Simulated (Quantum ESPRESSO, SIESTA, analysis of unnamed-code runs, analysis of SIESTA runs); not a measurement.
# Where Al_i (4-fold void) puts its levels in AlAs (F-43m) (SIESTA), part 2 of 2

Question: at which Fermi levels does Al_i (4-fold void) in AlAs (F-43m) change its charge? Model: a cell of 54 host atoms with 1 Al put in.

SIESTA 5.4.2; SIESTA numerical-orbital DFT, PBEsol, DZP basis, PseudoDojo 0.4.1 potentials converted to PSML; charged supercells in a uniform background, point-charge correction with alignment at far sites.

So far. Step 2 (Band edges): The gap at this level is 1.52 eV.

### Step 3. Relaxing each charge state (continued)

Level of this step: SIESTA numerical-orbital DFT, PBEsol, DZP basis, PseudoDojo 0.4.1 potentials converted to PSML; relaxation of all atoms of a defect supercell (SIESTA).

The steps of the relaxation:

```csv
step,energy less that of the first step (eV),largest force (eV/Å)
0,0.0000,2.2133
1,-0.3336,1.3687
2,-0.6225,0.6283
3,-0.7307,0.1994
4,-0.7468,0.1139
5,-0.7546,0.0507
6,-0.7563,0.0582
7,-0.7589,0.0345
```

The atoms that moved most (Å):

```csv
atom,dx,dy,dz,length
Al45,0.066,-0.125,-0.086,0.166
Al3,-0.080,0.114,-0.070,0.156
Al7,-0.078,-0.076,0.104,0.150
Al9,0.101,0.057,0.094,0.149
As10,0.055,0.055,0.057,0.096
As28,0.052,-0.052,-0.053,0.091
As12,-0.052,-0.055,0.049,0.090
As2,-0.072,-0.024,0.009,0.076
```

Neighbours of Al55 at the end:

```csv
atom,distance (Å)
Al9,2.583
Al45,2.626
Al7,2.628
Al3,2.632
As8,2.841
As46,2.845
As4,2.877
As44,2.906
As2,2.914
As40,2.935
```

Energies on the run's own zero. States near gap, by row:

```csv
spin,k,band,energy (eV),filled by count
up,0,241,-5.974,1
up,0,242,-5.586,1
up,0,243,-5.585,1
up,0,244,-4.955,1
up,0,245,-3.647,1
up,0,246,-3.529,0
up,0,247,-3.523,0
up,0,248,-3.293,0
up,0,249,-3.236,0
up,1,241,-5.995,1
up,1,242,-5.897,1
up,1,243,-5.703,1
up,1,244,-4.667,1
up,1,245,-3.621,1
up,1,246,-3.23,0
up,1,247,-3.159,0
up,1,248,-3.018,0
up,1,249,-2.835,0
down,0,240,-5.969,1
down,0,241,-5.968,1
down,0,242,-5.58,1
down,0,243,-5.579,1
down,0,244,-4.898,1
down,0,245,-3.551,0
down,0,246,-3.477,0
down,0,247,-3.471,0
down,0,248,-3.235,0
down,1,240,-6.085,1
down,1,241,-5.987,1
down,1,242,-5.89,1
down,1,243,-5.697,1
down,1,244,-4.618,1
down,1,245,-3.553,0
down,1,246,-3.184,0
down,1,247,-3.112,0
down,1,248,-2.948,0
```

The states that were run, at 2×2×2 shifted by half a step, on 1 MPI rank of Intel Xeon Platinum 8259CL at 2.50GHz (Skylake/Cascade Lake), shared host:

```csv
charge,moment (μB),outcome,structures computed,largest displacement of a host atom from its site (Å),lowest empty less highest filled level (eV)
+1,0,converged,8,0.17,1.06
+3,0,converged,10,0.23,0.43
0,1,converged,8,0.16,0.07
+2,1,converged,9,0.20,-0.11
```

At charge +2 filled and empty levels, counted over both spins and all k-points, touch or overlap: the last carrier shares a level or a band, or the held moment keeps an electron of one spin above an empty level of the other.

Against the host's sites the lattice moves most at charge +3 (0.23 Å); the smallest move among the states is 0.16 Å.

### Step 4. Corrections and levels

A charged cell interacts with its images and the background. The point-charge term, screened by the static dielectric constant, takes that out, and the potential far from the defect is aligned with the host's. Chemical potentials: Al (fcc) and As (grey arsenic (A7)), run alike.

By state, in eV; the first energy still holds the atoms taken out or put in:

```csv
charge,moment (μB),"energy over the host, electrons at the valence top",point-charge term,potential shift at far sites,its spread,correction
0,1,-59.514,0.000,-,-,0.000
+1,0,-61.331,0.153,-0.073,0.019,0.081
+2,1,-62.048,0.614,-0.082,0.024,0.451
+3,0,-62.599,1.381,-0.090,0.027,1.109
```

Potentials at atomic sites for charge +1, some of the atoms; distances and the model charge refer to the site on which the defect was built:

```csv
atom,distance from that site (Å),potential less the host's (eV),point-charge model (eV)
Al3,2.614,-0.259,-0.144
As46,2.872,-0.187,-0.107
Al25,4.737,-0.019,0.023
Al13,4.745,-0.020,0.023
Al41,4.757,-0.014,0.024
As38,4.943,-0.012,0.028
Al17,6.196,-0.051,0.043
Al11,6.204,-0.061,0.043
As32,6.367,-0.023,0.049
As6,6.371,-0.028,0.049
Al23,7.402,0.017,0.063
```

Over the charge states the far sites scatter by a standard deviation of up to 0.03 eV about the model once its mean shift is taken off, which is the uncertainty of the alignment.

Limit set by the element alone; other compounds of these elements are not counted. Chemical potentials from the elements' reference states: Al 0.00 eV, As -1.01 eV. Formation energies (Al-rich), with the Fermi level at the valence top and at the conduction bottom (gap 1.52 eV):

```csv
charge,at valence top (eV),at conduction bottom (eV),correction included (eV)
+3,1.58,6.13,1.11
+2,1.48,4.51,0.45
+1,1.82,3.34,0.08
0,3.56,3.56,0.00
```

(Fermi level (eV), lowest formation energy (eV)): (0.00, 1.48), (0.14, 1.75), (0.28, 2.03), (0.41, 2.24), (0.55, 2.37), (0.69, 2.51), (0.83, 2.65), (0.97, 2.79), (1.10, 2.93), (1.24, 3.06), (1.38, 3.20), (1.52, 3.34)

Limit set by the element alone; other compounds of these elements are not counted. Chemical potentials from the elements' reference states: As 0.00 eV, Al -1.01 eV. Formation energy by charge state (As-rich; gap 1.52 eV):

```csv
charge,at valence top (eV),at conduction bottom (eV),correction included (eV)
+3,2.59,7.14,1.11
+2,2.48,5.52,0.45
+1,2.83,4.35,0.08
0,4.57,4.57,0.00
```

Fermi level (eV), lowest formation energy (eV) and a bar from the least value:
```
     0.00       2.48 
     0.14       2.76 ####
     0.28       3.04 #########
     0.41       3.24 ############
     0.55       3.38 ##############
     0.69       3.52 #################
     0.83       3.66 ###################
     0.97       3.80 #####################
     1.10       3.93 #######################
     1.24       4.07 ##########################
     1.38       4.21 ############################
     1.52       4.35 ##############################
```

So at this level: (+3/+2) at -0.11 eV (0.55 without the correction), (+2/+1) at 0.35 eV (0.72 without the correction) and (+1/0) at 1.74 eV (1.82 without the correction), in a gap of 1.52 eV. (+3/+2) and (+1/0) lie outside the gap, so the charge beyond is not the lowest at any Fermi level in the gap, within the error of the correction.

Charge transition levels, in eV, zero at the valence-band top of the host:

```csv
,conduction bottom,valence top
Al_i (4-fold void),1.52,0.00
```

```csv
,level,energy (eV)
Al_i (4-fold void),(+3/+2),-0.11
Al_i (4-fold void),(+2/+1),0.35
Al_i (4-fold void),(+1/0),1.74
```

### Step 5. Summary of results

```yaml
gap_of_the_host_siesta_pbesol: 1.52 eV
level_plus_3_plus_2_siesta_pbesol_dzp_2x2x2: -0.11 eV above the valence top, near a band edge before or after the correction
level_plus_2_plus_1_siesta_pbesol_dzp_2x2x2: 0.35 eV above the valence top
```

**Reading.** At the level trusted most (SIESTA, PBEsol, DZP, 2×2×2) the charge changes at 0.35 eV (+2/+1) above the valence top, in a gap of 1.52 eV. Of the charges placed (0, +1, +2 and +3), the lowest changes at 0.35 eV (+2/+1) above the valence top, in a gap of 1.52 eV. (+3/+2) and (+1/0) reach a band edge before or after the correction; the carrier may then sit in a band, where the point-charge correction doesn't apply and the value depends on how these k-points fill the band, which is not corrected here. Only the charges 0, +1, +2 and +3 were placed; others may be stable too. Keep in mind: PBEsol makes the gap too small and tends to spread out bound carriers.

[Logs are printed without paths, hosts, clocks, repeated set-up lines and the standing remarks that a program may print on its own settings, such as how far it seeks lower states.]

[Hosts, paths, dates, database ids (printed as entryN), source tags and the programs' standing remarks are cut or masked in the printed files.]

[For some hosts the program warned that the k-mesh of the response run may be too coarse for force constants and the static dielectric constant; such warnings are not shown here.]

[Charge tables in the logs are Mulliken or Hirshfeld populations, whose sizes and signs can differ; where basis functions stand at a vacancy, SIESTA counts their charge against the missing atom's valence.]

[In relaxation paths of CP2K, step 0 can be the structure after the first move, since the trajectory file begins there, and the last row can be the final structure solved once more.]

[This study's Quantum ESPRESSO runs used version 7.5.]
